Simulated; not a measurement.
# Charge state −1 of I_O in ZnO (P6_3mc), part 2 of 2

Wanted: the geometry of I_O at charge −1 in ZnO (P6_3mc), and the states that it brings. We take a cell of 72 host atoms with 1 O taken out and 1 I put in.

Plane-wave PAW DFT, r2SCAN; relaxation and single points of a defect supercell at fixed charge in a uniform background.

So far: Set-up; Relaxation, r2SCAN.

### 3. Levels and charges at this geometry

Level of this step: plane-wave PAW DFT, r2SCAN; single point of a charged defect supercell on the structure relaxed with r2SCAN; PAW set soft_1.

Defect states can disperse in a cell of this size, so the energy is taken again at a 2×2×2 shifted mesh, on the relaxed structure. This run also reports how far each state near the gap is spread.

The sampling is now a 2×2×2 shifted mesh.

qm1.point/input.yaml

```yaml
crystal:
  checkpoint: "../qm1.relax.run"
  host: checkpoint
total_charge: -1
basis:
  ecutwfc: 500
  xc_grid: 2
hamiltonian:
  xc: r2scan
  pseudopotentials: { kind: paw, paw: { folder: soft_1 } }
kpoints:
  mp_grid: { grid: [2, 2, 2], shift: [0.5, 0.5, 0.5] }
scf:
  occupations: { method: fermi_dirac, width: 0.01 }
  max_iter: 60
output:
  forces: true
  eigenvalues: true
  charged_corrections:
    epsilon: [5.3, 5.3, 5.34]
    static_epsilon: [10.07, 10.07, 10.93]
    defect_position: [0.555556, 0.444444, 0.439946]
  eigenstates: { localisation: true }
  populations: true
  band_densities: [{ bands: [v1, v1] }, { bands: [c1, c1] }]
  write_density: true
  write_potential: true
  volumetric_format: npy
checkpoint:
  read: "../qm1.relax.run"
  write: "../qm1.point.run"
  compress: false
  write_wavefunctions: false
  write_every: 100000
```

On the command line:

```bash
$ dft run input.yaml --threads 8 --pin off --max-ram 15073MiB --backend cpu --events-out ev --progress --plain --runs-dir out
```

Numbers of over 12 decimals in the logs are rounded to 6 here.

The program printed:

```text
[...]
crystal.checkpoint: the structure is that of <dir>, a `relax` run, at its step 10: its result, under r2scan at a charge of -1 e; 72 atoms read, 0 with a starting moment; crystal.structure_sha256 for this input is
[...]
Crystal: 72 atoms, lattice volume = 850.248 Å³
Basis set: ecut = 500 eV, 21561 PW (Γ), exchange–correlation on 144×144×160 points (8 copies of the dense FFT grid, shifted against one another)
Bands: 402, of which v1, the nominal top of the filled ones, is band 330 counted from 1 (329 counted from 0)
Symmetry: 1 space group operations
[...]
k-points: 4 of 8 (time reversal used)
[...]
Stability of the state it starts from, as read at its close in the unpolarized treatment: not read negative (Ritz values of 1 − χ₀K, real part plus size of imaginary part, from 0.94 to 1.1, by its mixing steps under no symmetry)
[...]
SCF iter   7: F=-147164.623713 eV  HF=-147164.623713 eV  |F-HF|=2.44e-8  |Δ(HF+E_count)|=   5.70e-8  Δρ=3.73e-6  dr2=9.76e-8  dr2_τ=6.61e-9  ethr=1.52e-11  ⟨swp⟩=14.0  Hψ=14170  notcnv=0
SCF 1 converged in 7 iterations: F = -147164.623713 eV  dr2 = 9.76e-8
[...]
SCF converged after 7 iterations
Free energy (F): -147164.623713 eV
[...]
Internal energy: -147164.623713 eV  (E = F + TS)
E sigma→0 (E₀):  -147164.623713 eV
Fermi energy:    10.346160 eV
[...]
--- Forces (eV/Å), atoms counted from 1 ---
  atom   1  Zn    -0.01123509     0.01559950     0.00341613
  atom   2  Zn     0.00404385    -0.01010683     0.01270802
  atom   3  O     -0.00282998    -0.01490176     0.01489068
  [... 7 atoms left out ...]
  atom  11  O     -0.00108331     0.03839897     0.01931986
  [... 15 atoms left out ...]
  atom  27  O     -0.03490690    -0.01507892     0.00937771
  [... 2 atoms left out ...]
  atom  30  Zn     0.02103831     0.01050495     0.01181249
  [... 2 atoms left out ...]
  atom  33  Zn    -0.00205685     0.00840828    -0.00402411
  [... 1 atom left out ...]
  atom  35  I     -0.02677347    -0.00374966    -0.01189697
  [... 1 atom left out ...]
  atom  37  Zn     0.00255150     0.00376486     0.01110083
  atom  38  Zn     0.02396873    -0.01016506     0.00229927
  [... 20 atoms left out ...]
  atom  59  O     -0.00445782     0.02628152     0.00900116
  [... 2 atoms left out ...]
  atom  62  Zn     0.00100850    -0.01930946     0.00613029
  [... 10 atoms left out ...]
  max |Σ_I F_I| component: 1.92e-2 eV/Å
[...]
F Makov-Payne    = n/a  (the rows are of the electrons' constant alone; dft place-levels tells what screens the charge)
[...]
--- Band table (eV) ---
[...]
[... further k-points left out ...]
--- Löwdin populations: 72 sites ---
  site symbol       q [e]
     0     Zn     10.5401
     1     Zn     10.5422
     2      O      7.3241
  [... 7 atoms left out ...]
    10      O      7.3245
  [... 15 atoms left out ...]
    26      O      7.3248
  [... 2 atoms left out ...]
    29     Zn     10.6031
  [... 2 atoms left out ...]
    32     Zn     10.5739
  [... 1 atom left out ...]
    34      I     17.4914
  [... 1 atom left out ...]
    36     Zn     10.5610
    37     Zn     10.6061
  [... 20 atoms left out ...]
    58      O      7.3247
  [... 2 atoms left out ...]
    61     Zn     10.6032
  [... 10 atoms left out ...]
  spilling = 0.009245 (of n_electrons = 660.000000)
--- Band densities, each state counted as filled ---
  window                                       electrons  max residual (eV)  cut levels
  bands: [v1, v1]                               2.000000             1.8e-9           0
  bands: [c1, c1]                               2.000000             2.1e-4           0
```

The job ended after 1.9 min (8 threads of Arm Neoverse V2, shared host; peak memory 7.7 GiB; 15 min of CPU time).

Under r2SCAN at a 2×2×2 shifted mesh the largest force component on this structure is 0.04 eV/Å.

States next to the filling edge at the first k-point, on the run's own zero (eigenstates.tsv). The participation number counts the atoms that a state is spread over, of 72; bands count from 0.

| spin | band | energy (eV) | occupation | participation | largest share on | share |
| --- | --- | --- | --- | --- | --- | --- |
| both | 324 | 6.937 | 2.00 | 48.3 | O12 | 0.04 |
| both | 325 | 6.974 | 2.00 | 54.2 | O11 | 0.04 |
| both | 326 | 6.981 | 2.00 | 50.7 | I35 | 0.05 |
| both | 327 | 7.104 | 2.00 | 59.4 | O60 | 0.03 |
| both | 328 | 7.180 | 2.00 | 59.9 | O52 | 0.03 |
| both | 329 | 9.960 | 2.00 | 69.2 | O19 | 0.02 |
| both | 330 | 10.769 | 0.00 | 57.4 | Zn30 | 0.03 |
| both | 331 | 10.894 | 0.00 | 57.9 | Zn37 | 0.03 |
| both | 332 | 11.150 | 0.00 | 66.2 | O23 | 0.02 |
| both | 333 | 11.710 | 0.00 | 58.0 | O52 | 0.03 |
| both | 334 | 11.821 | 0.00 | 56.8 | Zn38 | 0.03 |

Under r2SCAN at the first k-point of a 2×2×2 shifted mesh, the highest filled state is spread over 69 of 72 atoms, and the lowest empty one, 0.81 eV above it, is spread over 57 of 72 atoms.

Löwdin populations of the atoms near the centre, and their excess over far atoms of the same element, which can also hold differences between inequivalent host sites (the log counts sites from 0):

| atom | distance from the centre (Å) | electrons | excess |
| --- | --- | --- | --- |
| I35 | 0.12 | 17.491 | - |
| Zn30 | 2.51 | 10.603 | 0.051 |
| Zn62 | 2.52 | 10.603 | 0.051 |
| Zn38 | 2.52 | 10.606 | 0.054 |
| Zn33 | 2.75 | 10.574 | 0.022 |
| Zn37 | 3.27 | 10.561 | 0.009 |
| O27 | 3.28 | 7.325 | -0.004 |
| O3 | 3.28 | 7.324 | -0.005 |

Smooth density of the highest filled band in the ac plane at fractional y = 0.444, through the centre, with atoms of Zn and O and I within 0.45 Å of it.

Values in units of 1e-2 Å⁻³, 13 rows by 16 columns, each cell a mean:
```
0.1 0.1 0.4 2.3 0.9 0.1 0.2 0.1 2.0 2.1 0.2 0.2 0.1 0.6 2.4 0.5
0.2 0.2 0.1 0.6 0.2 0.2 0.2 0.2 0.4 0.4 0.1 0.2 0.2 0.2 0.6 0.2
0.3 0.3 0.2 0.2 0.2 0.2 0.2 0.4 0.3 0.3 0.3 0.2 0.2 0.2 0.2 0.2
0.1 0.1 0.2 0.4 0.2 0.1 0.1 0.2 0.4 0.4 0.2 0.1 0.1 0.2 0.4 0.2
0.1 0.1 0.2 0.4 0.3 0.1 0.1 0.1 0.2 0.2 0.1 0.1 0.1 0.3 0.4 0.2
0.2 0.2 0.2 0.2 0.2 0.2 0.1 0.1 0.1 0.1 0.0 0.1 0.2 0.2 0.2 0.2
0.1 0.2 0.2 1.5 0.4 0.1 0.0 0.1 0.3 0.3 0.2 0.0 0.1 0.3 1.5 0.3
0.1 0.1 0.3 1.8 0.5 0.0 0.0 0.2 0.2 0.2 0.2 0.0 0.0 0.3 1.8 0.5
0.2 0.2 0.2 0.1 0.1 0.1 0.1 0.1 0.1 0.1 0.1 0.0 0.1 0.1 0.1 0.1
0.1 0.1 0.2 0.4 0.2 0.2 0.1 0.1 0.1 0.1 0.1 0.1 0.2 0.2 0.4 0.2
0.1 0.1 0.1 0.2 0.1 0.1 0.1 0.1 0.3 0.3 0.1 0.1 0.1 0.1 0.2 0.1
0.2 0.2 0.2 0.2 0.1 0.1 0.1 0.2 0.2 0.2 0.2 0.1 0.1 0.1 0.2 0.2
0.3 0.3 0.1 0.1 0.1 0.2 0.3 0.2 0.2 0.2 0.2 0.3 0.2 0.1 0.1 0.1
```
Columns run along a (9.7 Å), rows up along c (10.4 Å). Atoms in or near the plane, at fractional coordinates: Zn at (0.22, 0.25), O at (0.22, 0.44), Zn at (0.21, 0.75), O at (0.22, 0.94), Zn at (0.56, 0.18), I at (0.56, 0.43), Zn at (0.55, 0.75), O at (0.56, 0.95), Zn at (0.89, 0.25), O at (0.89, 0.44), Zn at (0.89, 0.75), O at (0.89, 0.94).

Smooth density of the lowest empty band in the ac plane at fractional y = 0.444, through the centre, with atoms of Zn and O and I within 0.45 Å of it.

Ten steps, logarithmic in the rise over the least value, from '0' (0.01 × 1e-2 Å⁻³) to '9' (4.34 × 1e-2 Å⁻³), each cell a mean:
```
343258862233248983344248862
232269862233237983244248972
333136631233224642344326752
443311111222222234444432223
444431112112333345444443334
433424411112224644432334534
323334311112223534311233443
212344432011123333200245554
212334432100012222112345554
333333332100000000123455544
444321122100011210023443333
344224421111233333112224541
232169841111223444201138983
132169841111224444310037983
232136631101334444201125651
333222221101234442002333333
433332222210122210012443344
322334422210000001112435534
211223422211111222111334433
111233332111224633211234443
222233332112233434311234443
333332222222344444433333333
444321112233332223444332223
444213422333325641355323432
```
Columns run along a (9.7 Å), rows up along c (10.4 Å). Atoms in or near the plane, at fractional coordinates: Zn at (0.22, 0.25), O at (0.22, 0.44), Zn at (0.21, 0.75), O at (0.22, 0.94), Zn at (0.56, 0.18), I at (0.56, 0.43), Zn at (0.55, 0.75), O at (0.56, 0.95), Zn at (0.89, 0.25), O at (0.89, 0.44), Zn at (0.89, 0.75), O at (0.89, 0.94).

Electrostatic potential energy in the ac plane at fractional y = 0.444, through the centre, with atoms of Zn and O and I within 0.45 Å of it. With pseudopotentials it is smooth inside the atoms' cores, unlike the true potential.

Ten even steps from '0' (-51 eV) to '9' (12 eV), each cell a mean:
```
989973359989973248988984348
999963259999973249999973248
999986689999997689999996579
999998789999998789999998789
999852258999962248999963237
999720026999830016999840005
999840037999841027999951026
999986679999986579999986579
999999999999999999999999999
999999999999999999999999999
999999999999999899999999999
988998899999975458999998899
988973369999734535899984358
999962259999637954899973248
999985589999734535899996579
999998889999975468999998889
999963248999998899999963248
999840016999987689999830016
999840026999952137999840027
999985569999830016999985569
999999999999851137999999999
999999999999987679999999999
999999999999999999999999999
988998899989997789988998899
```
Columns run along a (9.7 Å; values clipped at the 3rd and 97th percentile), rows up along c (10.4 Å). Atoms in or near the plane, at fractional coordinates: Zn at (0.22, 0.25), O at (0.22, 0.44), Zn at (0.21, 0.75), O at (0.22, 0.94), Zn at (0.56, 0.18), I at (0.56, 0.43), Zn at (0.55, 0.75), O at (0.56, 0.95), Zn at (0.89, 0.25), O at (0.89, 0.44), Zn at (0.89, 0.75), O at (0.89, 0.94).

### 4. What came out

| Property | Result |
| --- | --- |
| charge | −1 |
| total moment | none, the run has no spin polarisation |
| energy gained in the first finished relaxation of this state as set up | 12.85 eV, from the randomly displaced start |
| largest displacement from the ideal sites | 0.77 Å |
| neighbours of I35 | Zn 2.56, Zn 2.56, Zn 2.56, Zn 2.63, O 3.26, O 3.27, O 3.27, O 3.28, O 3.28, O 3.29, O 3.29, O 3.29, O 3.29 Å |
| move of I35 off its site | 0.11 Å |
| highest filled state at the first k-point | spread over 69 of 72 atoms |
| lowest empty state at the first k-point | 0.81 eV above it, spread over 57 of 72 atoms |

At charge −1 the cell relaxes by 12.85 eV from its start (a figure that depends in part on that start) in its first finished relaxation; after the last one (r2SCAN) atoms stand up to 0.77 Å from the ideal sites; at the first k-point the highest filled state is spread over 69 of 72 atoms and the lowest empty one lies 0.81 eV above it. The energy fell by 12.851 eV from the randomly displaced start; against the sites as typed, Zn33 ends farthest off, by 0.77 Å, once the mean shift is taken out. Keep in mind: r2SCAN makes the gap too small and tends to spread out bound carriers; spin–orbit coupling, which can matter with heavy atoms, is left out.

[Logs are printed without paths, hosts, clocks, repeated set-up lines and the standing remarks that a program may print on its own settings, such as how far it seeks lower states.]

[Hosts, paths, dates, database ids (printed as entryN), source tags and the programs' standing remarks are cut or masked in the printed files.]

[A defect's name tells the site on which it was built; relaxed atoms can leave that site.]

[For some hosts the program warned that the k-mesh of the response run may be too coarse for force constants and the static dielectric constant; such warnings are not shown here.]
